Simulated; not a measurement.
# The substitutional impurity Ag_Sr in SrO (Fm-3m) at charge −1, part 2 of 2

How does the lattice of SrO (Fm-3m) respond to Ag_Sr at charge −1, and which states lie at the filling edge? The model is a cell of 54 host atoms with 1 Sr taken out and 1 Ag put in.

Plane-wave PAW DFT, r2SCAN; relaxation and single points of a defect supercell at fixed charge in a uniform background.

So far: The structure; Relaxation, r2SCAN.

## 3. Single point on the relaxed structure

Level of this step: plane-wave PAW DFT, r2SCAN; single point of a charged defect supercell on the structure relaxed with r2SCAN; PAW set soft_1.

Defect states can disperse in a cell of this size, so the energy is taken again at a 2×2×2 shifted mesh, on the relaxed structure. This run also reports how far each state near the gap is spread.

The sampling is now a 2×2×2 shifted mesh.

The input, qm1.point/input.yaml:

```yaml
crystal:
  checkpoint: "../qm1.relax.run"
  host: checkpoint
total_charge: -1
basis:
  ecutwfc: 500
  xc_grid: 2
hamiltonian:
  xc: r2scan
  pseudopotentials: { kind: paw, paw: { folder: soft_1 } }
kpoints:
  mp_grid: { grid: [2, 2, 2], shift: [0.5, 0.5, 0.5] }
scf:
  occupations: { method: fermi_dirac, width: 0.01 }
  max_iter: 100
output:
  forces: true
  eigenvalues: true
  charged_corrections:
    epsilon: 3.86
    static_epsilon: 21.43
    defect_position: [0.5, 0.5, 0.5]
  eigenstates: { localisation: true }
  populations: true
  band_densities: [{ bands: [v1, v1] }, { bands: [c1, c1] }]
  write_density: true
  write_potential: true
  volumetric_format: npy
checkpoint:
  read: "../qm1.relax.run"
  write: "../qm1.point.run"
  compress: false
  write_wavefunctions: false
  write_every: 100000
```

Command:

```bash
dft run input.yaml --threads 4 --pin off --max-ram 15073MiB --backend cpu --events-out ev --progress --plain --runs-dir out
```

Numbers of over 12 decimals in the logs are rounded to 6 here.

What it wrote:

```text
[...]
crystal.checkpoint: the structure is that of <dir>, a `relax` run, at its step 6: its result, under r2scan at a charge of -1 e; 54 atoms read, 0 with a starting moment; crystal.structure_sha256 for this input is
[...]
Crystal: 54 atoms, lattice volume = 927.516 Å³
Basis set: ecut = 500 eV, 23505 PW (Γ), exchange–correlation on 160×160×160 points (8 copies of the dense FFT grid, shifted against one another)
Bands: 275, of which v1, the nominal top of the filled ones, is band 221 counted from 1 (220 counted from 0)
Symmetry: 1 space group operations
[...]
k-points: 4 of 8 (time reversal used)
[...]
Stability of the state it starts from, as read at its close in the unpolarized treatment: not read negative (Ritz values of 1 − χ₀K, real part plus size of imaginary part, from 1.1 to 3.2, by its mixing steps under no symmetry)
[...]
SCF iter   1: F=—  HF=-115465.535683 eV  |F-HF|=—  |Δ(HF+E_count)|=         —  Δρ=5.64e-4  dr2=2.98e-3  dr2_τ=1.57e-4  ethr=2.24e-7  ⟨swp⟩=9.8  Hψ=10679  notcnv=0  defer=23
eigensolver tolerance schedule calibrated: the retry pair's looser diagonalisation under-reported the residual by θ = 0.67 (0.16/decade); [...]
[...]
SCF iter   2: F=—  HF=-115465.535054 eV  |F-HF|=—  |Δ(HF+E_count)|=   6.30e-4  Δρ=2.75e-4  dr2=3.07e-4  dr2_τ=1.17e-4  ethr=2.24e-7  ⟨swp⟩=2.0  Hψ=2020  notcnv=0  defer=24
[...]
SCF iter   6: F=-115465.536716 eV  HF=-115465.536716 eV  |F-HF|=2.00e-8  |Δ(HF+E_count)|=   1.05e-7  Δρ=2.31e-6  dr2=3.89e-8  dr2_τ=7.76e-9  ethr=8.70e-12  ⟨swp⟩=18.2  Hψ=10349  notcnv=0
SCF 1 converged in 6 iterations: F = -115465.536716 eV  dr2 = 3.89e-8
[...]
SCF converged after 6 iterations
Free energy (F): -115465.536716 eV
[...]
Internal energy: -115465.536716 eV  (E = F + TS)
E sigma→0 (E₀):  -115465.536716 eV
Fermi energy:    9.767221 eV
[...]
--- Forces (eV/Å), atoms counted from 1 ---
  atom   1  Sr     0.00143000     0.00106283     0.00115775
  atom   2  O     -0.00097064     0.00016118    -0.00006857
  [... 6 atoms left out ...]
  atom   9  Sr     0.00035302    -0.00451042    -0.00436564
  [... 11 atoms left out ...]
  atom  21  Sr    -0.00122675     0.00029088    -0.00193329
  [... 3 atoms left out ...]
  atom  25  Sr    -0.00203871    -0.00241181    -0.00003516
  [... 1 atom left out ...]
  atom  27  Ag    -0.00037665     0.00024040     0.00014834
  [... 2 atoms left out ...]
  atom  30  O      0.00370940     0.00687687     0.00143337
  [... 3 atoms left out ...]
  atom  34  O      0.00422697     0.00045241     0.00680760
  [... 1 atom left out ...]
  atom  36  O     -0.00035289    -0.00417004    -0.00404170
  [... 9 atoms left out ...]
  atom  46  O     -0.00133808     0.00547957     0.00546275
  [... 1 atom left out ...]
  atom  48  O     -0.00538228     0.00113472    -0.00622966
  [... 3 atoms left out ...]
  atom  52  O     -0.00545273    -0.00603492     0.00085866
  [... 2 atoms left out ...]
  max |Σ_I F_I| component: 6.68e-3 eV/Å
--- Charged-cell corrections in eV (Makov–Payne, q = -1.000 e, ε = 3.860 of the electrons, 21.430 with the ions) ---
[...]
E_corr1          = +0.552417  (monopole, q²α_M/2εL)
  F Makov-Payne    = n/a  (the rows are of the electrons' constant alone; dft place-levels tells what screens the charge)
[...]
--- Band table (eV) ---
[...]
[... further k-points left out ...]
--- Löwdin populations: 54 sites ---
  site symbol       q [e]
     0     Sr      8.3344
     1      O      7.3842
  [... 6 atoms left out ...]
     8     Sr      8.3333
  [... 11 atoms left out ...]
    20     Sr      8.3333
  [... 3 atoms left out ...]
    24     Sr      8.3333
  [... 1 atom left out ...]
    26     Ag     18.5005
  [... 2 atoms left out ...]
    29      O      7.3434
  [... 3 atoms left out ...]
    33      O      7.3433
  [... 1 atom left out ...]
    35      O      7.3433
  [... 9 atoms left out ...]
    45      O      7.3431
  [... 1 atom left out ...]
    47      O      7.3431
  [... 3 atoms left out ...]
    51      O      7.3431
  [... 2 atoms left out ...]
  spilling = 0.017647 (of n_electrons = 442.000000)
--- Band densities, each state counted as filled ---
  window                                       electrons  max residual (eV)  cut levels
  bands: [v1, v1]                               2.000000             2.3e-9           1
  bands: [c1, c1]                               2.000000             1.2e-4           0
```

Run time: 2.2 min. Hardware: 4 threads of Arm Neoverse V1, shared host; peak memory 5.8 GiB.

In the SCF lines HF is the Harris–Foulkes energy and dr2 the Hartree energy of the density residual, in eV; the loop may stop once dr2 is under the threshold and the program's other checks hold. Hψ counts applications of the Hamiltonian.

Under r2SCAN at a 2×2×2 shifted mesh the largest force component on this structure is 0.01 eV/Å.

From eigenstates.tsv, first k-point; energies on the run's zero. The participation number counts the atoms that a state is spread over, of 54; bands count from 0.

```
spin  band  energy (eV)  occupation  participation  largest share on  share
both   215        7.316        2.00           22.5               O44   0.06
both   216        7.325        2.00           21.3                O6   0.06
both   217        7.380        2.00           28.6               O24   0.05
both   218        7.380        2.00           28.5               O16   0.05
both   219        7.953        2.00            5.8              Ag27   0.28
both   220        7.954        2.00            5.8              Ag27   0.28
both   221       11.565        0.00            9.2              Ag27   0.29
both   222       11.852        0.00           46.7               Sr1   0.03
both   223       11.878        0.00           46.6              Sr43   0.03
both   224       11.878        0.00           46.6               Sr1   0.03
both   225       12.371        0.00           45.2              Sr17   0.03
```

Under r2SCAN at the first k-point of a 2×2×2 shifted mesh, the highest filled state is spread over 6 of 54 atoms, and the lowest empty one, 3.61 eV above it, is spread over 9 of 54 atoms.

Valence electrons by atom (Löwdin), nearest atoms first, with the excess over far atoms of the same element, which can also hold differences between inequivalent host sites (the log counts sites from 0):

```
atom  distance from the centre (Å)  electrons  excess
Ag27                          0.00     18.500       -
 O46                          2.69      7.343  -0.035
 O34                          2.69      7.343  -0.035
 O30                          2.69      7.343  -0.035
 O48                          2.70      7.343  -0.035
 O36                          2.70      7.343  -0.035
 O52                          2.70      7.343  -0.035
 Sr9                          3.59      8.333  -0.001
```

Smooth density of the highest filled band in the ac plane at fractional y = 0.500, through the centre, with atoms of Sr and Ag within 0.45 Å of it.

Ten steps, logarithmic in the rise over the least value, from '0' (0.00 Å⁻³) to '9' (0.50 Å⁻³), each cell a mean:
```
0000000000000000000000000000000
0000000000000000000000000000000
0000000000000000000000000000000
0000000000000000000000000000000
0000000000000000000000000000000
0000000000000000000000000000000
0000000000000000000000000000000
0000000000000000000000000000000
0000000000000000000000000000000
0000000000002343200000000000000
0000000000002677630000000000000
0000000000002589963000000000000
0000000000000379974100000000000
0000000000000035664100000000000
0000000000000001222000000000000
0000000000000000000000000000000
0000000000000000000000000000000
0000000000000000000000000000000
0000000000000000000000000000000
0000000000000000000000000000000
0000000000000000000000000000000
0000000000000000000000000000000
0000000000000000000000000000000
0000000000000000000000000000000
```
Columns run along a (10.9 Å), rows up along c (10.9 Å). Atoms in or near the plane, at fractional coordinates: Sr at (0.17, 0.17), Sr at (0.17, 0.50), Sr at (0.17, 0.83), Sr at (0.50, 0.17), Ag at (0.50, 0.50), Sr at (0.50, 0.83), Sr at (0.83, 0.17), Sr at (0.83, 0.50), Sr at (0.83, 0.83).

Smooth density of the lowest empty band in the ac plane at fractional y = 0.500, through the centre, with atoms of Sr and Ag within 0.45 Å of it.

Ten steps, logarithmic in the rise over the least value, from '_' (0.001 Å⁻³) to '@' (0.053 Å⁻³), each cell a mean:
```
::::::------::::--::::::------::::::----------------------::::
::::::----------::::::--------------------------====--------::
--------------------------==------------------==----====------
::------..__--------------==::__::==----------==--__..--==----
::::------::::----------------::::--==----::----==--..--==----
--::----------::::--------------------------------========----
--::::----------::::------------------------------------------
::::::--------------============------------------::--------::
::::----------------==++++****++++==--------------------------
------------------==++************++==------------------------
::----==------------++****++++**++****==------------------::::
::::----....::------==++**++##@@%%++****==------::....----::::
::::------::::--------==******%%%%++****++==--------..------::
::::------======--------==++****++++****++==--------======----
--------------------------==++**********++==------------------
::--------------------------====++++++++====--------------::::
::----------------::--------------======------------------::::
------====----------------------------------::::----------::--
----====----==------------==--::----------------::----------::
----====..__--==----------==--..::----------------....------::
------==--::::====------------::..--==--------------..::------
::--------======------------------==----------------==--------
::::----------------------::::::--------::::::::----------::::
::::::------------::::------::::::::----::::::----::----::::::
```
Columns run along a (10.9 Å), rows up along c (10.9 Å). Atoms in or near the plane, at fractional coordinates: Sr at (0.17, 0.17), Sr at (0.17, 0.50), Sr at (0.17, 0.83), Sr at (0.50, 0.17), Ag at (0.50, 0.50), Sr at (0.50, 0.83), Sr at (0.83, 0.17), Sr at (0.83, 0.50), Sr at (0.83, 0.83).

Valence density in the ac plane at fractional y = 0.500, through the centre, with atoms of Sr and Ag within 0.45 Å of it. It is the smooth field of the valence electrons, not physical close to the nuclei.

Ten steps, logarithmic in the rise over the least value, from '0' (0 e/Å³) to '9' (18 e/Å³), each cell a mean:
```
0000000000000000000000001000000
0023321000001332100000133320000
0135554200002455420000245553100
0025555420002455552000145555310
0013555531000355554100024555420
0001345531000134553100002345420
0000012220000001222100000012210
0000000000000000000000000000000
0001000000000110000000011000000
0023321000002343200000133320000
0135554200013678631000245553100
0025555420002689963000145555310
0013555531000379984100024555420
0001345431000035664100002455420
0000012210000001222100000012210
0000000000000000000000000000000
0000000000000110000000011000000
0123321000002343200000134321000
0135554200002455531000245553100
0035555420002455553000145555310
0013555530000245554100024555420
0001345431000023443100001344320
0000012210000000121000000012110
0000000000000000000000000000000
```
Columns run along a (10.9 Å), rows up along c (10.9 Å). Atoms in or near the plane, at fractional coordinates: Sr at (0.17, 0.17), Sr at (0.17, 0.50), Sr at (0.17, 0.83), Sr at (0.50, 0.17), Ag at (0.50, 0.50), Sr at (0.50, 0.83), Sr at (0.83, 0.17), Sr at (0.83, 0.50), Sr at (0.83, 0.83).

From the caveats of place-levels on the r2SCAN run of this state at a 2×2×2 shifted mesh, each cut to its opening words:

- charge −1: it parts from the run at its places by a charge that spreads by about 2 Å along one vector (1.5 Å or more is wide), by its potential at epsilon 3.86, taken for [...]
- charge −1: its alignment with the host at atomic sites is doubtful: the cell is too small to show whether the defect's potential has decayed: take a larger one

## 4. Outcome

| Item | Value |
| --- | --- |
| charge | −1 |
| total moment | none, the run has no spin polarisation |
| energy gained in the first finished relaxation of this state as set up | 1.14 eV, from the randomly displaced start |
| largest displacement from the ideal sites | 0.12 Å |
| neighbours of Ag27 | O 2.69, O 2.69, O 2.69, O 2.70, O 2.70, O 2.70 Å |
| move of Ag27 off its site | 0.00 Å |
| highest filled state at the first k-point | spread over 6 of 54 atoms |
| lowest empty state at the first k-point | 3.61 eV above it, spread over 9 of 54 atoms |

**Reading.** At charge −1 the cell relaxes by 1.14 eV from its start (a figure that depends in part on that start) in its first finished relaxation; after the last one (r2SCAN) atoms stand up to 0.12 Å from the ideal sites; at the first k-point the highest filled state is spread over 6 of 54 atoms and the lowest empty one lies 3.61 eV above it. place-levels (r2SCAN) holds charge −1 at 0 μB, and puts (0/−1) at 0.63 eV above the valence top, with a gap of 3.80 eV. The energy fell by 1.144 eV from the randomly displaced start; against the sites as typed, O30 ends farthest off, by 0.12 Å, once the mean shift is taken out. Against a neutral run at the same places, place-levels reads the difference in charge as wide (2.03 Å where it is widest against the cell, wide from 1.55 Å); the carrier so read can be that of either run. What this leaves open: r2SCAN makes the gap too small and tends to spread out bound carriers; spin–orbit coupling, which can matter with heavy atoms, is left out.

[Logs are printed without paths, hosts, clocks, repeated set-up lines and the standing remarks that a program may print on its own settings, such as how far it seeks lower states.]

[Hosts, paths, dates, database ids (printed as entryN), source tags and the programs' standing remarks are cut or masked in the printed files.]

[A defect's name tells the site on which it was built; relaxed atoms can leave that site.]

[For some hosts the program warned that the k-mesh of the response run may be too coarse for force constants and the static dielectric constant; such warnings are not shown here.]
